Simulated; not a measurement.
## Lattice dynamics of BiSb (R3m)

Task: relax BiSb (R3m), then find its harmonic phonons.

Main program and level: unnamed code; DFT r2SCAN, scalar-relativistic, plane waves, PAW.

**1. Starting point**

Symmetry: R3m, No. 160, trigonal system. Conventional cell: a = 4.453 Å, b = 4.453 Å, c = 11.925 Å, α = 90.00°, β = 90.00°, γ = 120.00°. Nearest to Sb lie 3 Bi at 3.01 Å. Nearest to Bi lie 3 Sb at 3.01 Å. Farther neighbours are not listed.

**2. Relaxation**

Harmonic phonons are second derivatives at a point where the forces vanish, and they are wanted at zero stress, so atoms and cell are relaxed first.

The input, input.yaml:

```yaml
crystal:
  lattice:
    - [2.226295638, 1.2853523859, 3.97514957]
    - [-2.226295638, 1.2853523859, 3.97514957]
    - [0.0, -2.5707047717, 3.97514957]
  atoms:
    - { symbol: Sb, position: [0.76803116, 0.76803116, 0.76803116] }
    - { symbol: Bi, position: [0.23196749, 0.23196749, 0.23196749] }
kpoints:
  mp_grid: { grid: [9, 9, 9] }
hamiltonian:
  xc: r2scan
scf:
  occupations: { method: gaussian, width: 0.01 }
output:
  forces: true
  stress: true
  eigenvalues: true
  write_density: true
  write_potential: true
  elf: true
  volumetric_format: npy
relax:
  adjacent_minimum: "off"
  f_tol: 0.005
  max_steps: 80
  cell: { stress_tol: 0.05 }
```

Launch:

```bash
$ dft run input.yaml --threads 4 --pin off --max-ram 7168MiB --backend cpu --events-out ev --progress --plain --runs-dir out
```

Numbers of over 12 decimals in the logs are rounded to 6 here.

Log:

```text
Engine: dft, aarch64-unknown-linux-gnu
Pseudopotentials: kind: paw
Pseudopotential: Sb, paw, valence charge 15, recommended cutoff 500 eV (meta_gga), Sb.paw
Pseudopotential: Bi, paw, valence charge 15, recommended cutoff 500 eV (meta_gga), Bi.paw
Functional definition: r2SCAN
  parameter k0 = 0.174
  parameter k1 = 0.065
  parameter a1 = 4.9479
  exchange = r2scan_x(k0 = k0, k1 = k1, a1 = a1)
  correlation = r2scan_c
Crystal: 2 atoms, lattice volume = 68.251 Å³
Basis set: ecut = 500 eV, 1755 PW (Γ), exchange–correlation on 144×144×144 points (64 copies of the dense FFT grid, shifted against one another)
Bands: 19, of which v1, the nominal top of the filled ones, is band 15 counted from 1 (14 counted from 0)
Symmetry: 6 space group operations
Space group: R3m (ITA 160), of the structure as read, at distance tolerance 4.1e-5 Å
k-points: 85 of 729 (time reversal used)
Non-local potential: Sb, projectors of the file, l = 0: 2, l = 1: 2, l = 2: 2, l = 3: 2
Non-local potential: Bi, projectors of the file, l = 0: 2, l = 1: 2, l = 2: 2, l = 3: 2
PAW form: soft (Blöchl's): semilocal exchange-correlation on the pseudo side does not see the compensation charge
PAW frozen core: Sb, regenerated for the run's functional (the file was generated under x = pbe(κ = 0.804, μ = 0.219515), c = pbe(β = 0.066725))
PAW frozen core: Bi, regenerated for the run's functional (the file was generated under x = pbe(κ = 0.804, μ = 0.219515), c = pbe(β = 0.066725))
PAW one-centre angular grid: Sb, 590 points (default); XC on 160 Gauss nodes
PAW one-centre angular grid: Bi, 590 points (default); XC on 160 Gauss nodes
Initial density: superposition of atomic densities (neutral atoms: chi_scale 0, normalization atom), corrected by the library's trained network
Initial wavefunctions: pseudopotential atomic-orbital guess
Functional: x = r2scan, c = r2scan; τ floored in thin density (d = 2e-4 eV/Å³)
SCF iter   1: F=—  HF=-18910.202024 eV  |F-HF|=—  |Δ(HF+E_count)|=         —  Δρ=4.29e-3  dr2=7.24e-3  dr2_τ=1.86e-3  ethr=1.77e-3  ⟨swp⟩=7.0  Hψ=9349  notcnv=0
preconditioner: auto → none  [insulator: Δε(μ)=0.289 eV  Ē_g=9.091 eV  σ=0.010 eV  W_gap=1.00  n_scr=14 (ndim 8)  ℏωp=14.2 eV  f_vac=0.005  D(μ)=0.00/eV (n_scr^D=0)  ε∞_Penn≈3.4]
SCF iter   2: F=—  HF=-18910.209117 eV  |F-HF|=—  |Δ(HF+E_count)|=   7.09e-3  Δρ=1.93e-3  dr2=1.11e-3  dr2_τ=6.18e-5  ethr=2.41e-5  ⟨swp⟩=3.0  Hψ=3794  notcnv=0
SCF iter   3: F=—  HF=-18910.210190 eV  |F-HF|=—  |Δ(HF+E_count)|=   1.07e-3  Δρ=6.90e-4  dr2=1.82e-4  dr2_τ=1.14e-5  ethr=3.70e-6  ⟨swp⟩=2.0  Hψ=2380  notcnv=0
SCF iter   4: F=—  HF=-18910.210321 eV  |F-HF|=—  |Δ(HF+E_count)|=   1.31e-4  Δρ=1.49e-4  dr2=2.49e-5  dr2_τ=4.82e-7  ethr=6.05e-7  ⟨swp⟩=2.2  Hψ=2966  notcnv=0
SCF iter   5: F=—  HF=-18910.210327 eV  |F-HF|=—  |Δ(HF+E_count)|=   6.76e-6  Δρ=3.72e-5  dr2=8.99e-7  dr2_τ=2.85e-8  ethr=8.29e-8  ⟨swp⟩=3.0  Hψ=2829  notcnv=0
SCF iter   6: F=—  HF=-18910.210328 eV  |F-HF|=—  |Δ(HF+E_count)|=   4.06e-7  Δρ=1.49e-5  dr2=1.12e-7  dr2_τ=5.57e-9  ethr=3.33e-10  ⟨swp⟩=11.5  Hψ=14485  notcnv=0
SCF iter   7: F=-18910.210328 eV  HF=-18910.210328 eV  |F-HF|=9.88e-9  |Δ(HF+E_count)|=   1.25e-7  Δρ=4.94e-6  dr2=9.14e-9  dr2_τ=3.34e-10  ethr=3.33e-10  ⟨swp⟩=10.7  Hψ=11621  notcnv=0
SCF 1 converged in 7 iterations: F = -18910.210328 eV  dr2 = 9.14e-9
  greatest PAW one-centre occupation: 0.994 electrons in one spin orbital (limit 2), on the Sb atom at site 0 (counted from 0), in its partial waves of l = 2
relax step   1: F+E_penalty+E_count = -18910.21032794 eV  Δ(F+E_penalty+E_count) = +0.000e0 eV  max|allowed force component| = 3.760e-2 eV/Å  Δτ_max = 0.0000 Å  P = -0.070 GPa  Ω = 68.251 Å³  (7 SCF iters, dr2 threshold 1.00e-7 eV, accepted)
Crystal: 2 atoms, lattice volume = 68.187 Å³
Basis set: ecut = 500 eV, 1737 PW (Γ), exchange–correlation on 144×144×144 points (64 copies of the dense FFT grid, shifted against one another)
Initial density: handed on by an earlier stage of this run
Initial wavefunctions: those handed on with the density
iter 1 solved again at ethr=1.18e-7 eV; its pass at ethr=3.10e-3 eV (dr2=3.55e-5 eV) is discarded
SCF iter   1: F=—  HF=-18910.208694 eV  |F-HF|=—  |Δ(HF+E_count)|=         —  Δρ=2.59e-4  dr2=3.14e-5  dr2_τ=1.81e-3  ethr=1.18e-7  ⟨swp⟩=3.9  Hψ=10866  notcnv=0
preconditioner: auto → none  [insulator: Δε(μ)=0.298 eV  Ē_g=9.096 eV  σ=0.010 eV  W_gap=1.00  n_scr=14 (ndim 8)  ℏωp=14.2 eV  f_vac=0.007  D(μ)=0.00/eV (n_scr^D=0)  ε∞_Penn≈3.4]
SCF iter   2: F=—  HF=-18910.210342 eV  |F-HF|=—  |Δ(HF+E_count)|=   1.65e-3  Δρ=2.01e-4  dr2=2.52e-5  dr2_τ=4.58e-7  ethr=1.05e-7  ⟨swp⟩=3.0  Hψ=3640  notcnv=0
SCF iter   3: F=—  HF=-18910.210343 eV  |F-HF|=—  |Δ(HF+E_count)|=   1.31e-6  Δρ=9.19e-5  dr2=3.49e-6  dr2_τ=2.08e-7  ethr=8.39e-8  ⟨swp⟩=2.0  Hψ=2465  notcnv=0
SCF iter   4: F=—  HF=-18910.210344 eV  |F-HF|=—  |Δ(HF+E_count)|=   5.51e-7  Δρ=1.52e-5  dr2=1.05e-7  dr2_τ=1.16e-8  ethr=1.16e-8  ⟨swp⟩=3.0  Hψ=2890  notcnv=0
SCF iter   5: F=-18910.210344 eV  HF=-18910.210344 eV  |F-HF|=2.17e-8  |Δ(HF+E_count)|=   7.57e-8  Δρ=5.07e-6  dr2=3.35e-8  dr2_τ=5.31e-10  ethr=2.95e-10  ⟨swp⟩=10.5  Hψ=12284  notcnv=0
SCF 2 converged in 5 iterations: F = -18910.210344 eV  dr2 = 3.35e-8
relax step   2: F+E_penalty+E_count = -18910.21034371 eV  Δ(F+E_penalty+E_count) = -1.577e-5 eV  max|allowed force component| = 3.357e-2 eV/Å  Δτ_max = 0.0063 Å  P = +0.133 GPa  Ω = 68.187 Å³  energy of the carried Pulay correction = +6.472e-6 eV  (5 SCF iters, dr2 threshold 8.84e-8 eV, accepted)
Crystal: 2 atoms, lattice volume = 68.253 Å³
iter 1 solved again at ethr=3.08e-8 eV; its pass at ethr=3.10e-3 eV (dr2=9.23e-6 eV) is discarded
SCF iter   1: F=—  HF=-18910.210164 eV  |F-HF|=—  |Δ(HF+E_count)|=         —  Δρ=1.21e-4  dr2=8.14e-6  dr2_τ=3.24e-4  ethr=3.08e-8  ⟨swp⟩=3.0  Hψ=10759  notcnv=0
preconditioner: auto → none  [insulator: Δε(μ)=0.289 eV  Ē_g=9.088 eV  σ=0.010 eV  W_gap=1.00  n_scr=14 (ndim 8)  ℏωp=14.2 eV  f_vac=0.008  D(μ)=0.00/eV (n_scr^D=0)  ε∞_Penn≈3.4]
SCF iter   2: F=—  HF=-18910.210482 eV  |F-HF|=—  |Δ(HF+E_count)|=   3.18e-4  Δρ=8.56e-5  dr2=5.35e-6  dr2_τ=9.90e-8  ethr=2.71e-8  ⟨swp⟩=3.0  Hψ=3324  notcnv=0
SCF iter   3: F=—  HF=-18910.210483 eV  |F-HF|=—  |Δ(HF+E_count)|=   2.17e-7  Δρ=4.17e-5  dr2=7.23e-7  dr2_τ=4.56e-8  ethr=1.78e-8  ⟨swp⟩=2.0  Hψ=2465  notcnv=0
SCF iter   4: F=-18910.210483 eV  HF=-18910.210483 eV  |F-HF|=7.64e-11  |Δ(HF+E_count)|=   1.61e-7  Δρ=1.13e-5  dr2=6.72e-8  dr2_τ=3.56e-9  ethr=3.77e-10  ⟨swp⟩=8.4  Hψ=12577  notcnv=0
SCF 3 converged in 4 iterations: F = -18910.210483 eV  dr2 = 6.72e-8
relax step   3: F+E_penalty+E_count = -18910.21048271 eV  Δ(F+E_penalty+E_count) = -1.390e-4 eV  max|allowed force component| = 1.406e-3 eV/Å  Δτ_max = 0.0026 Å  P = +0.027 GPa  Ω = 68.253 Å³  energy of the carried Pulay correction = -2.344e-7 eV  (4 SCF iters, dr2 threshold 1.13e-7 eV, accepted)
[...]
relax step   4: F+E_penalty+E_count = -18910.21049606 eV  Δ(F+E_penalty+E_count) = -1.334e-5 eV  max|allowed force component| = 3.265e-3 eV/Å  Δτ_max = 0.0003 Å  P = +0.014 GPa  Ω = 68.291 Å³  energy of the carried Pulay correction = -4.003e-6 eV  (5 SCF iters, dr2 threshold 9.52e-9 eV, accepted)
Initial wavefunctions: pseudopotential atomic-orbital guess (no wavefunctions were taken with the density)
iter 1 solved again at ethr=1.75e-7 eV; its pass at ethr=3.10e-3 eV (dr2=5.25e-5 eV) is discarded
SCF iter   1: F=—  HF=-18910.210368 eV  |F-HF|=—  |Δ(HF+E_count)|=         —  Δρ=1.23e-4  dr2=1.84e-7  dr2_τ=1.48e-9  ethr=1.75e-7  ⟨swp⟩=3.8  Hψ=14075  notcnv=0
preconditioner: auto → none  [insulator: Δε(μ)=0.286 eV  Ē_g=9.086 eV  σ=0.010 eV  W_gap=1.00  n_scr=14 (ndim 8)  ℏωp=14.2 eV  f_vac=0.008  D(μ)=0.00/eV (n_scr^D=0)  ε∞_Penn≈3.4]
SCF iter   2: F=—  HF=-18910.210471 eV  |F-HF|=—  |Δ(HF+E_count)|=   1.03e-4  Δρ=6.17e-5  dr2=4.58e-8  dr2_τ=5.52e-7  ethr=6.13e-10  ⟨swp⟩=2.2  Hψ=2566  notcnv=0
SCF iter   3: F=—  HF=-18910.210500 eV  |F-HF|=—  |Δ(HF+E_count)|=   2.93e-5  Δρ=3.27e-6  dr2=5.20e-9  dr2_τ=8.31e-10  ethr=1.53e-10  ⟨swp⟩=3.0  Hψ=3137  notcnv=0
SCF iter   4: F=—  HF=-18910.210500 eV  |F-HF|=—  |Δ(HF+E_count)|=   4.30e-8  Δρ=9.59e-7  dr2=3.58e-10  dr2_τ=7.00e-11  ethr=1.73e-11  ⟨swp⟩=2.0  Hψ=2890  notcnv=0
SCF iter   5: F=—  HF=-18910.210500 eV  |F-HF|=—  |Δ(HF+E_count)|=   3.52e-9  Δρ=3.61e-7  dr2=5.79e-11  dr2_τ=4.40e-12  ethr=1.19e-12  ⟨swp⟩=3.0  Hψ=2465  notcnv=0
SCF iter   6: F=-18910.210500 eV  HF=-18910.210500 eV  |F-HF|=3.64e-11  |Δ(HF+E_count)|=  1.86e-10  Δρ=1.38e-7  dr2=6.41e-12  dr2_τ=6.51e-13  ethr=1.00e-12  ⟨swp⟩=7.0  Hψ=7749  notcnv=0
SCF 5 converged in 6 iterations: F = -18910.210500 eV  dr2 = 6.41e-12
relax step   5: F+E_penalty+E_count = -18910.21050031 eV  Δ(F+E_penalty+E_count) = -4.257e-6 eV  max|allowed force component| = 3.264e-3 eV/Å  Δτ_max = 0.0000 Å  P = +0.015 GPa  Ω = 68.291 Å³  stress off target by 3.61e-2 GPa  SCF on the basis re-selected at this cell (its energy is not comparable with the rows above)  (6 SCF iters)
basis re-selected at this cell: Δ(F+E_penalty+E_count) = -4.257e-6 eV, ΔP = +0.000 GPa vs the last step (what re-selecting the basis moved, of the pressure what is left beyond the Pulay correction that the steps carried, after the strain that the cell walked since its last selection, with what the two solves' SCF thresholds leave and, on support functions, any second-order correction that the steps lacked; it is no m [...]
SCF converged after 6 iterations
Free energy (F): -18910.210500 eV
Harris-Foulkes:  -18910.210500 eV  (|F-HF|=3.64e-11)
Internal energy: -18910.210500 eV  (E = F + TS)
E sigma→0 (E₀):  -18910.210500 eV
Fermi energy:    9.190049 eV
--- Per-component energies (eV) ---
  E_band       = -315.928024
  E_kinetic    = 506.688252
  E_local      = -3240.616512  (includes V_loc(G=0)·N_el)
  E_nonlocal   = 924.291804
  E_hartree    = 1268.569872
  E_xc         = -267.484565
  E_vxc        = -258.261362  (∫ρ·V_xc dr)
  E_paw        = -15290.817341  (= ΣΔE_a)
  E_vpaw       = -802.916342  (= ΣTr[D̂ρ^β])
  E_aug_tail   = -0.000274  (compensation charges beyond the density's cutoff)
  E_vtau       = 17.746639  (kinetic-family band-sum trace: ∫τ·v_τ [+ j·A + Jᵃ·Aᵃ] dr)
  E_ewald      = -2812.223321
  E_core_change = 1.381584  (= ΣΔE_core)
  E_smearing   = -0.000000  (= −TS)
  E_closure    = -0.000000  (closes the sum)
  Σ components = -18910.210500   (vs F -18910.210500, Δ=0.00e0)
--- Forces (eV/Å), atoms counted from 1 ---
  atom   1  Sb     0.00000000     0.00000000     0.00326423
  atom   2  Bi     0.00000000    -0.00000000    -0.00326356
  max |Σ_I F_I| component: 6.71e-7 eV/Å
--- Stress (GPa, compression-positive) ---
        0.003810      -0.000000      -0.000000
       -0.000000       0.003810       0.000000
       -0.000000       0.000000       0.036124
  P = ⅓ Tr σ = 0.0146 GPa (0.146 kbar)
--- Band table (eV; the first three rows and the last of 85) ---
  k-point 0: bands = [... 11 lower, 2.8502, 7.2735, 7.6456, 7.6456, 11.3791, 12.0205, 12.0205, 15.1842]
  k-point 1: bands = [... 11 lower, 2.4844, 7.3307, 7.6085, 7.6696, 11.2897, 11.6698, 11.7749, 14.5773]
  k-point 2: bands = [... 11 lower, 1.5870, 7.3114, 7.5279, 7.9099, 10.6225, 11.1164, 11.1991, 14.5491]
  k-point 84: bands = [... 11 lower, -0.0070, 6.6465, 7.7678, 8.6918, 10.0980, 10.3317, 11.7986, 15.9978]
--- Relaxed structure (4 steps of the walk, 4 accepted, 1 SCFs on fresh bases) ---
  F+E_penalty+E_count = -18910.21050031 eV   max|allowed force component| = 3.264e-3 eV/Å   (the final SCF, on the basis selected at the relaxed cell)
  cell:  # Å, volume = 68.2909 Å³
    - [2.225382, 1.284825, 3.980735]
    - [-2.225382, 1.284825, 3.980735]
    - [1.853663133850442e-19, -2.569650, 3.980735]
  atoms:
    - { symbol: Sb, position: [0.768368, 0.768368, 0.768368] }
    - { symbol: Bi, position: [0.231630, 0.231630, 0.231630] }
```

Run time: 45 s. Hardware: 4 threads of Arm Neoverse V1, shared host; peak memory 0.68 GiB.

The steps of the relaxation:

```
step  energy less that of the first step (eV)  largest force component (eV/Å)  pressure (GPa)  volume (Å³)
   1                                   0.0000                          0.0376           -0.07        68.25
   2                                   0.0000                          0.0336            0.13        68.19
   3                                  -0.0002                          0.0014            0.03        68.25
   4                                  -0.0002                          0.0033            0.01        68.29
  5*                                  -0.0002                          0.0033            0.01        68.29
```

Relaxation steps marked * repeat the geometry before them on a plane-wave basis chosen anew for their cell, so energy and pressure can jump there.

The run keeps the 6 symmetry operations that it works with, so distortions that break them were not tested.

```
conventional cell, symmetrised  before   after  change
                         a (Å)   4.453   4.451  -0.0 %
                         b (Å)   4.453   4.451  -0.0 %
                         c (Å)  11.925  11.942  +0.1 %
              volume (Å³/atom)   34.13   34.15  +0.1 %
```

Final coordinates:

```cif
data_structure
_symmetry_space_group_name_H-M 'P 1'
_symmetry_Int_Tables_number 1
_cell_length_a 4.7381
_cell_length_b 4.7381
_cell_length_c 4.7381
_cell_angle_alpha 56.027
_cell_angle_beta 56.027
_cell_angle_gamma 56.027
_cell_volume 68.29
loop_
_atom_site_label
_atom_site_type_symbol
_atom_site_fract_x
_atom_site_fract_y
_atom_site_fract_z
_atom_site_occupancy
Sb1 Sb 0.76837 0.76837 0.76837 1
Bi2 Bi 0.23163 0.23163 0.23163 1
```

Numbers from this step:

- pressure: 0.01458 GPa
- gap on the k-mesh: 0.2860 eV
- volume per atom: 34.15 Å³
- direct gap on mesh: 0.6887 eV

Valence density in the ac plane of the conventional cell at fractional y = 0.000, with atoms of Sb and Bi within 0.2 Å of it. It is the smooth field of the valence electrons, not physical close to the nuclei.

Ten steps, logarithmic in the rise over the least value, from '_' (0 e/Å³) to '@' (19 e/Å³), each cell a mean:
```
____________....____________
__________........__________
............................
--::::..................::--
%%**--::....______....--++##
@@%%==::..________..::--**@@
##++--::..__________..::==**
::::....______________..::::
..________________________..
__________........__________
__________..........________
________......::....________
________............________
__________..........________
__________........__________
......__________________....
==--::..____________..::--==
##**==::..__________..--**##
%%##++--..________..::==**##
**++--::....____......::==**
::::....................::::
________............________
__________........__________
____________________________
```
Columns run along a (4.5 Å), rows up along c (11.9 Å), edges of the conventional cell, whose origin can differ from the input's. Atoms in or near the plane, at fractional coordinates: Sb at (0.00, 0.77), Bi at (0.00, 0.23).

ELF in the ac plane of the conventional cell at fractional y = 0.000, with atoms of Sb and Bi within 0.2 Å of it. It is the smooth field of the valence electrons, not physical close to the nuclei.

Ten even steps from '_' (0.00) to '@' (0.61), each cell a mean:
```
______..::--======--....____
::::::--==++****++==--::::::
**********++******++********
++++##%%##**++++++##%%%%**++
..::==##%%**==--++##%%**--..
____==**%%++::..--####++::__
::--**%%##--....::**%%##++::
%%%%@@%%==::......--**@@@@%%
@@%%**--::--==++==--::==##@@
::::..::==++******++--....::
____..::++**####****==..____
____..--**%%%%@@%%##++::..__
____..==##@@@@@@@@%%++::..__
____..--**%%@@@@@@%%++::____
::::..::++##%%@@%%**--::::::
####++----==++**++----==**##
######**==::......::++######
::==####++--....::==**##++--
::::******==----==++****==..
==++****####******##******==
++++++**##%%####%%%%##**++++
----==++##%%%%##%%%%**++==--
....::--++########**==::....
______..::==++++==--::..____
```
Columns run along a (4.5 Å), rows up along c (11.9 Å), edges of the conventional cell, whose origin can differ from the input's. Atoms in or near the plane, at fractional coordinates: Sb at (0.00, 0.77), Bi at (0.00, 0.23).

Electrostatic potential energy in the ac plane of the conventional cell at fractional y = 0.000, with atoms of Sb and Bi within 0.2 Å of it. With pseudopotentials it is smooth inside the atoms' cores, unlike the true potential.

Values in eV, 24 rows by 14 columns, each cell a mean:
```
 13  13  13  12  11  10  10  10  10  11  12  12  13  13
 12  12  12  11  10   8   7   7   8   9  11  12  12  12
  9   9  10  10  10   8   6   5   7   9  10  10  10   9
 -9  -5   2   8   9   9   8   8   9   9   9   5  -2  -8
-18 -18 -13   0   8  10  11  11  11  10   5  -7 -17 -18
-16 -18 -17  -4   8  11  12  12  12  10   3 -12 -18 -16
-17 -17 -10   2   9  12  12  12  12  11   7  -4 -14 -17
 -3   0   6   9  11  12  12  12  12  11  10   8   3  -2
 10  11  11  11  11  11  10  10  10  11  11  11  11  11
 12  12  12  11  10   9   7   7   8   9  11  12  12  12
 13  13  12  11  10   8   6   6   7   9  10  12  12  13
 13  13  12  11  10   9   7   7   8   9  11  12  12  13
 13  13  12  11  10   9   7   7   8   9  11  12  12  13
 13  13  12  12  10   9   7   7   8   9  11  12  12  13
 12  12  12  12  11  10   9   9   9  10  11  12  12  12
  7   8  10  11  11  11  11  11  11  11  11  10   9   7
-20 -11   0   7  10  12  12  12  12  11   9   4  -5 -17
-41 -40 -25  -1   8  11  12  12  12  10   4 -11 -37 -41
-41 -41 -34  -5   7  10  12  12  11   9   3 -18 -41 -41
-37 -32 -13   2   8  10  10  10  10  10   6  -4 -24 -36
 -3   1   5   9  10   9   8   8   9  10   9   7   3  -1
 10  10  11  11  10   9   7   6   8   9  11  11  11  10
 12  12  12  12  11  10   9   8   9  10  12  12  12  12
 13  13  13  12  12  11  10  10  11  11  12  13  13  13
```
Columns run along a (4.5 Å; values clipped at the 3rd and 97th percentile), rows up along c (11.9 Å), edges of the conventional cell, whose origin can differ from the input's. Atoms in or near the plane, at fractional coordinates: Sb at (0.00, 0.77), Bi at (0.00, 0.23).

In this step the volume went from 34.13 to 34.15 Å³/atom.

(Part 1 of 2 ends here.)

[Logs are printed without paths, hosts, clocks, repeated set-up lines and the standing remarks that a program may print on its own settings, such as how far it seeks lower states.]

[Hosts, paths, dates, database ids (printed as entryN), source tags and the programs' standing remarks are cut or masked in the printed files.]
